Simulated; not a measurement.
# CuI (Marshite, F-43m): cost and accuracy of phonon frequencies, part 3 of 3

Wanted: the same phonon run on CuI (Marshite, F-43m) at several levels of theory.

DFT LDA, scalar-relativistic, plane waves, PAW; PAW set soft_1 (the session's first sound run).

So far, highest optical mode at the zone centre (no LO-TO term) (cm⁻¹): step 5 (a first phonon run) 155; step 7 (k-mesh 12×12×12) 155.

The database entry behind the starting cell differs from later determinations by our own check (about 0.15 % long (mineral sample)), so it need not match the best structure at ambient conditions.

## Step 9: Phonons at this level, level PBE, PAW; PAW set soft 1

Level of this step: DFT PBE, scalar-relativistic, plane waves, PAW; PAW set soft_1.

Phonons at this level's own cell.

input.yaml

```yaml
crystal:
  lattice:
    - [0.0, 3.0388137017, 3.0388137017]
    - [3.0388137017, 0.0, 3.0388137017]
    - [3.0388137017, 3.0388137017, 0.0]
  atoms:
    - { symbol: Cu, position: [0.25, 0.25, 0.25] }
    - { symbol: I, position: [0.0, 0.0, 0.0] }
kpoints:
  mp_grid: { grid: [12, 12, 12] }
hamiltonian:
  xc: pbe
  pseudopotentials: { kind: paw, paw: { folder: soft_1 } }
scf:
  occupations: { method: fixed }
output:
  eigenvalues: true
phonons:
  method: dfpt
  dielectric: true
  rigid_motions: translations
```

Run with:

```bash
dft run input.yaml --threads 8 --pin off --max-ram 16384MiB --backend cpu --events-out ev --progress --plain --runs-dir out
```

Numbers of over 12 decimals in the logs are rounded to 6 here.

Output:

```text
[...]
Crystal: 2 atoms, lattice volume = 56.123 Å³
Basis set: ecut = 420 eV, 1067 PW (Γ), exchange–correlation on 60×60×60 points (8 copies of the dense FFT grid, shifted against one another)
Bands: 22, of which v1, the nominal top of the filled ones, is band 18 counted from 1 (17 counted from 0)
Symmetry: 24 space group operations
k-points: 280 of 1728 (irreducible under 4 space group operations, time reversal used)
[...]
optical modes at Γ + LO–TO along q̂ = [1.0000, 0.0000, 0.0000]:
      ω (cm⁻¹)  modes    IR ((D/Å)²/amu)
[...]
optical modes at Γ + LO–TO along q̂ = [0.0000, 1.0000, 0.0000]:
      ω (cm⁻¹)  modes    IR ((D/Å)²/amu)
        122.73      2             1.3447
        138.10      1             0.6724
  optical modes at Γ + LO–TO along q̂ = [0.0000, 0.0000, 1.0000]:
      ω (cm⁻¹)  modes    IR ((D/Å)²/amu)
        122.73      2             1.3447
        138.10      1             0.6724
[key lines of the parts left out:]
SCF converged after 12 iterations
Free energy (F): -14138.480778 eV
Fermi energy:    8.033388 eV
```

It took 36 s on 8 threads of AMD EPYC 7B13 (Zen 3), shared host; peak memory 1.6 GiB; 4.2 min of CPU time.

The highest optical mode at the zone centre (no LO-TO term) is 122.7 cm⁻¹, -32.6 cm⁻¹ against the base run, at a volume +11.5 % from the base.

## Step 10: Relaxation at the next level, level PBE+D3(BJ), PAW; PAW set soft 1, dispersion d3bj

PBE is the common GGA; it tends to give cells a little large. A dispersion correction is added, which pulls weakly bound parts together and so changes the cell and the soft modes. The cell is relaxed at this level first, starting from the base cell; the level goes from LDA, PAW; PAW set soft_1 to PBE+D3(BJ), PAW; PAW set soft_1. More than one thing changes, so a shift can't be laid on one alone.

This step: DFT PBE+D3(BJ), scalar-relativistic, plane waves, PAW; PAW set soft_1.

input.yaml

```yaml
crystal:
  lattice:
    - [0.0, 2.9306765916, 2.9306765916]
    - [2.9306765916, 0.0, 2.9306765916]
    - [2.9306765916, 2.9306765916, 0.0]
  atoms:
    - { symbol: Cu, position: [0.25, 0.25, 0.25] }
    - { symbol: I, position: [0.0, 0.0, 0.0] }
kpoints:
  mp_grid: { grid: [12, 12, 12] }
hamiltonian:
  xc: pbe
  dispersion: d3bj
  pseudopotentials: { kind: paw, paw: { folder: soft_1 } }
scf:
  occupations: { method: fixed }
output:
  forces: true
  stress: true
  eigenvalues: true
relax:
  adjacent_minimum: "off"
  f_tol: 0.001
  max_steps: 60
  cell: { stress_tol: 0.01 }
```

Output:

```text
[...]
Crystal: 2 atoms, lattice volume = 50.342 Å³
Basis set: ecut = 420 eV, 941 PW (Γ), exchange–correlation on 60×60×60 points (8 copies of the dense FFT grid, shifted against one another)
Bands: 22, of which v1, the nominal top of the filled ones, is band 18 counted from 1 (17 counted from 0)
Symmetry: 24 space group operations
[...]
k-points: 72 of 1728 (time reversal used)
[...]
k-point 71: bands = [... 14 lower, 6.7185, 6.8754, 7.0633, 7.4295, 13.4790, 13.4923, 14.8966, 15.1947]
--- Relaxed structure (5 steps of the walk, 5 accepted, 2 SCFs on fresh bases) ---
[...]
cell:  # Å, volume = 53.1638 Å³
    - [0, 2.984433, 2.984433]
    - [2.984433, 0, 2.984433]
    - [2.984433, 2.984433, 0]
  atoms:
    - { symbol: Cu, position: [0.25, 0.25, 0.25] }
    - { symbol: I, position: [0, 0, 0] }
[key lines of the parts left out:]
SCF converged after 7 iterations
Free energy (F): -14139.181154 eV
Fermi energy:    8.833813 eV
P = ⅓ Tr σ = -0.0001 GPa (-0.001 kbar)
```

Elapsed: 6.5 s, on 8 threads; peak memory 0.58 GiB; 43 s of CPU time.

Step by step:

| step | energy less that of the first step (eV) | largest force component (eV/Å) | pressure (GPa) | volume (Å³) |
| --- | --- | --- | --- | --- |
| 1 | 0.0000 | 0.0000 | 2.95 | 50.34 |
| 2 | -0.0234 | 0.0000 | 0.26 | 52.88 |
| 3 | -0.0235 | 0.0000 | 0.03 | 53.15 |
| 4 | -0.0235 | 0.0000 | 0.00 | 53.18 |
| 5* | -0.0246 | 0.0000 | -0.01 | 53.18 |
| 6 | -0.0246 | 0.0000 | 0.00 | 53.16 |
| 7* | -0.0246 | 0.0000 | 0.00 | 53.16 |

Relaxation steps marked * repeat the geometry before them on a plane-wave basis chosen anew for their cell, so energy and pressure can jump there.

Forces are held to the 24 operations that the run works with; a distortion that breaks them can't arise in this run.

| conventional cell, symmetrised | before | after | change |
| --- | --- | --- | --- |
| a (Å) | 5.861 | 5.969 | +1.8 % |
| b (Å) | 5.861 | 5.969 | +1.8 % |
| c (Å) | 5.861 | 5.969 | +1.8 % |
| volume (Å³/atom) | 25.17 | 26.58 | +5.6 % |

The relaxed structure:

```xyz
2
Lattice="0.0000 2.9844 2.9844 2.9844 0.0000 2.9844 2.9844 2.9844 0.0000" Properties=species:S:1:pos:R:3 pbc="T T T"
Cu    1.4922    1.4922    1.4922
I     0.0000    0.0000    0.0000
```

Numbers from this step:

- pressure: -6.78e-5 GPa
- gap on the k-mesh: 1.247 eV
- volume per atom: 26.58 Å³
- direct gap on mesh: 1.247 eV

The volume is 26.58 Å³/atom, +5.6 % against the base level.

## Step 11: Phonons at this level, level PBE+D3(BJ), PAW; PAW set soft 1, dispersion d3bj

Phonons at this level's own cell.

input.yaml, the sections that differ from step 10:

```yaml
crystal:
  lattice:
    - [0.0, 2.9844332706, 2.9844332706]
    - [2.9844332706, 0.0, 2.9844332706]
    - [2.9844332706, 2.9844332706, 0.0]
  atoms:
    - { symbol: Cu, position: [0.25, 0.25, 0.25] }
    - { symbol: I, position: [0.0, 0.0, 0.0] }
output:
  eigenvalues: true
phonons:
  method: dfpt
  dielectric: true
  rigid_motions: translations
  raman: true
# kpoints, hamiltonian, scf: as in step 10
# relax: removed
```

Output:

```text
[...]
Crystal: 2 atoms, lattice volume = 53.164 Å³
Basis set: ecut = 420 eV, 1037 PW (Γ), exchange–correlation on 60×60×60 points (8 copies of the dense FFT grid, shifted against one another)
Bands: 22, of which v1, the nominal top of the filled ones, is band 18 counted from 1 (17 counted from 0)
Symmetry: 24 space group operations
k-points: 280 of 1728 (irreducible under 4 space group operations, time reversal used)
[...]
ω (cm⁻¹)  modes    IR ((D/Å)²/amu)  static Raman (Å⁴/amu)  depolarisation
        143.22      2             1.1450                49.8040           0.750
        155.09      1             0.5725                26.3408           0.750
  optical modes at Γ + LO–TO along q̂ = [0.0000, 0.0000, 1.0000]:
      ω (cm⁻¹)  modes    IR ((D/Å)²/amu)  static Raman (Å⁴/amu)  depolarisation
        143.22      2             1.1450                49.8040           0.750
        155.09      1             0.5725                26.3408           0.750
[key lines of the parts left out:]
SCF converged after 11 iterations
Free energy (F): -14139.181154 eV
Fermi energy:    8.833812 eV
```

It took 2.3 min on 8 threads; peak memory 2.3 GiB.

The highest optical mode at the zone centre (no LO-TO term) is 143.2 cm⁻¹, -12.1 cm⁻¹ against the base run, at a volume +5.6 % from the base.

## Step 12: The series together

Times are for 8 threads of AMD EPYC 7B13 (Zen 3), shared host. Results by setting:

| no. | level | highest optical mode at the zone centre (no LO-TO term) (cm⁻¹) | volume per atom (Å³) | time | memory (GiB) |
| --- | --- | --- | --- | --- | --- |
| 1 | LDA, PAW; PAW set soft_1 | 155.3 | 25.17 | 2.2 min | 2.1 |
| 2 | PBE, PAW; PAW set soft_1 | 122.7 | 28.06 | 36 s | 1.6 |
| 3 | PBE+D3(BJ), PAW; PAW set soft_1 | 143.2 | 26.58 | 2.3 min | 2.3 |

## Step 13: Summary of results

| Property | Result |
| --- | --- |
| highest optical mode at the zone centre (no LO-TO term), LDA, PAW; PAW set soft_1 | 155 cm⁻¹ |
| highest optical mode at the zone centre (no LO-TO term), PBE, PAW; PAW set soft_1 | 123 cm⁻¹ |
| highest optical mode at the zone centre (no LO-TO term), PBE+D3(BJ), PAW; PAW set soft_1 | 143 cm⁻¹ |

Across the rungs the highest optical mode at the zone centre (no LO-TO term) spans 123 cm⁻¹ (PBE, PAW; PAW set soft_1) to 155 cm⁻¹ (LDA, PAW; PAW set soft_1), a spread of 21.0 % of the base value, while the cell spans 25.17 (LDA, PAW; PAW set soft_1) to 28.06 Å³/atom (PBE, PAW; PAW set soft_1). Rung by rung, a larger cell goes with a softer mode, which suggests that volume drives much of the spread. The phonon runs cost from 4.2 min (PBE, PAW; PAW set soft_1) to 17 min (PBE+D3(BJ), PAW; PAW set soft_1) of CPU time. The rungs differ in method, mesh or in what they compute (field response, Raman tensors), so these times are not like for like. Magnetic starts were tried first and their moments did not last, so the runs shown are non-magnetic; if the real compound is magnetic, its cell and modes can differ much. Spin-orbit coupling is left out, which can matter for the heavy elements here. The PAW files were made for PBE and serve the other functionals too. In the phonons the program treats the change of the C6 weights of the dispersion term with coordination only in part. These are harmonic frequencies at zero temperature: anharmonic shifts, linewidths and thermal expansion are left out.

Comparison with the measured values:

| quantity | measured | LDA, PAW; PAW set soft_1 | PBE, PAW; PAW set soft_1 | PBE+D3(BJ), PAW; PAW set soft_1 |
| --- | --- | --- | --- | --- |
| Raman mode, TO at Gamma (cm⁻¹) | 133.3 | 155 (+16.5 %) | 123 (-7.9 %) | 143 (+7.4 %) |

Measured values from arxiv:2305.18931 (2023).

How well it matches: For the Raman mode, of the levels listed nearest comes PBE+D3(BJ), PAW; PAW set soft_1 (+7.4 %, a clear miss) and farthest LDA, PAW; PAW set soft_1 (+16.5 %, a clear miss). The grades are ours: good and fair within 3 and 7 % for the Raman mode. For Raman mode the calculation has a static lattice, without zero-point motion or thermal expansion (measured at up to 10 K).

[Logs are printed without paths, hosts, clocks, repeated set-up lines and the standing remarks that a program may print on its own settings, such as how far it seeks lower states.]

[Hosts, paths, dates, database ids (printed as entryN), source tags and the programs' standing remarks are cut or masked in the printed files.]
